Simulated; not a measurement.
## GaN (F-43m): optical mode 2 T2, singlet against strain, fitted and tested on a withheld row

System: GaN (F-43m), 1 N and 1 Ga in the cell. From the study “GaN (F-43m) under biaxial strain in the (111) plane”.

Method: DFT LDA, scalar-relativistic, plane waves, PAW; PAW set soft_1. Settings shared by all rows: cutoff 420 eV. With the field response the log warns that the k mesh is coarse for the force constants too, so the frequencies are to be taken as unconverged. These are harmonic frequencies at zero temperature: anharmonic shifts, linewidths and thermal expansion are left out. The PAW files were made for PBE; the program adapts parts of them to the functional of the run, but their partial waves stay those of PBE, an approximation that was not tested in this session. Only the zone centre was solved, so an instability at another wavevector cannot show here.

Without the LO-TO term; optical modes are counted from below at rest and tracked from member to member by their patterns, and modes that stay within 0.3 cm⁻¹ of each other stand once; labels, where given, are those at rest; the edges not held and the atoms are relaxed in each cell.

The table, with one value held back:

```csv
strain (%),"optical mode 2 T2, singlet (cm⁻¹)"
-4,595.40
-3,582.05
-2,570.45
-1,560.61
0,?
1,546.09
2,541.22
3,537.81
4,535.66
```

Q: What optical mode 2 T2, singlet should the row at strain = 0 % hold? Fit a suitable law to the other rows.

**Law.** A mode that keeps its pattern shifts smoothly with strain, linearly at first; a cubic holds the slope and its change. In symbols, ω = c0 + c1 x + c2 x² + c3 x³, x in %, with optical mode 2 T2, singlet in cm⁻¹.

**Fit.** Least squares on 8 rows gives c0 = 552.574, c1 = -7.252, c2 = 0.81165 and c3 = -0.013476.

```csv
strain (%),computed,fit,computed − fit
-4,595.40,595.431,-0.031
-3,582.05,581.999,0.051
-2,570.45,570.432,0.018
-1,560.61,560.651,-0.041
1,546.09,546.120,-0.030
2,541.22,541.209,0.011
3,537.81,537.759,0.051
4,535.66,535.690,-0.030
```

At zero strain the mode shifts by -7.25 cm⁻¹, or -1.31 %, for each percent of strain.

**Prediction.** At strain = 0 % the law predicts 552.574 cm⁻¹. The computed value is 552.51 cm⁻¹, 0.064 below the prediction (under 0.1 % of it). The row lies between fitted rows, so this is an interpolation. The miss is 1.8 times the rms residual of the fit, 0.036.

Wall times in the study that this comes from, which may hold more runs than are used here (LDA, GaN, 2 atoms, cutoff 420 eV), all on 4 threads of Intel Xeon at 2.70GHz, shared host:

| run | k-mesh | runs | wall time |
| --- | --- | --- | --- |
| cell relaxation | 10×10×10 | 1 | 7.2 s |
| cell relaxation | 12×12×12 | 9 | 2.4 to 16 s each |
| DFPT phonons | 12×12×12 | 9 | 28 to 41 s each |

[Logs are printed without paths, hosts, clocks, repeated set-up lines and the standing remarks that a program may print on its own settings, such as how far it seeks lower states.]

[Hosts, paths, dates, database ids (printed as entryN), source tags and the programs' standing remarks are cut or masked in the printed files.]
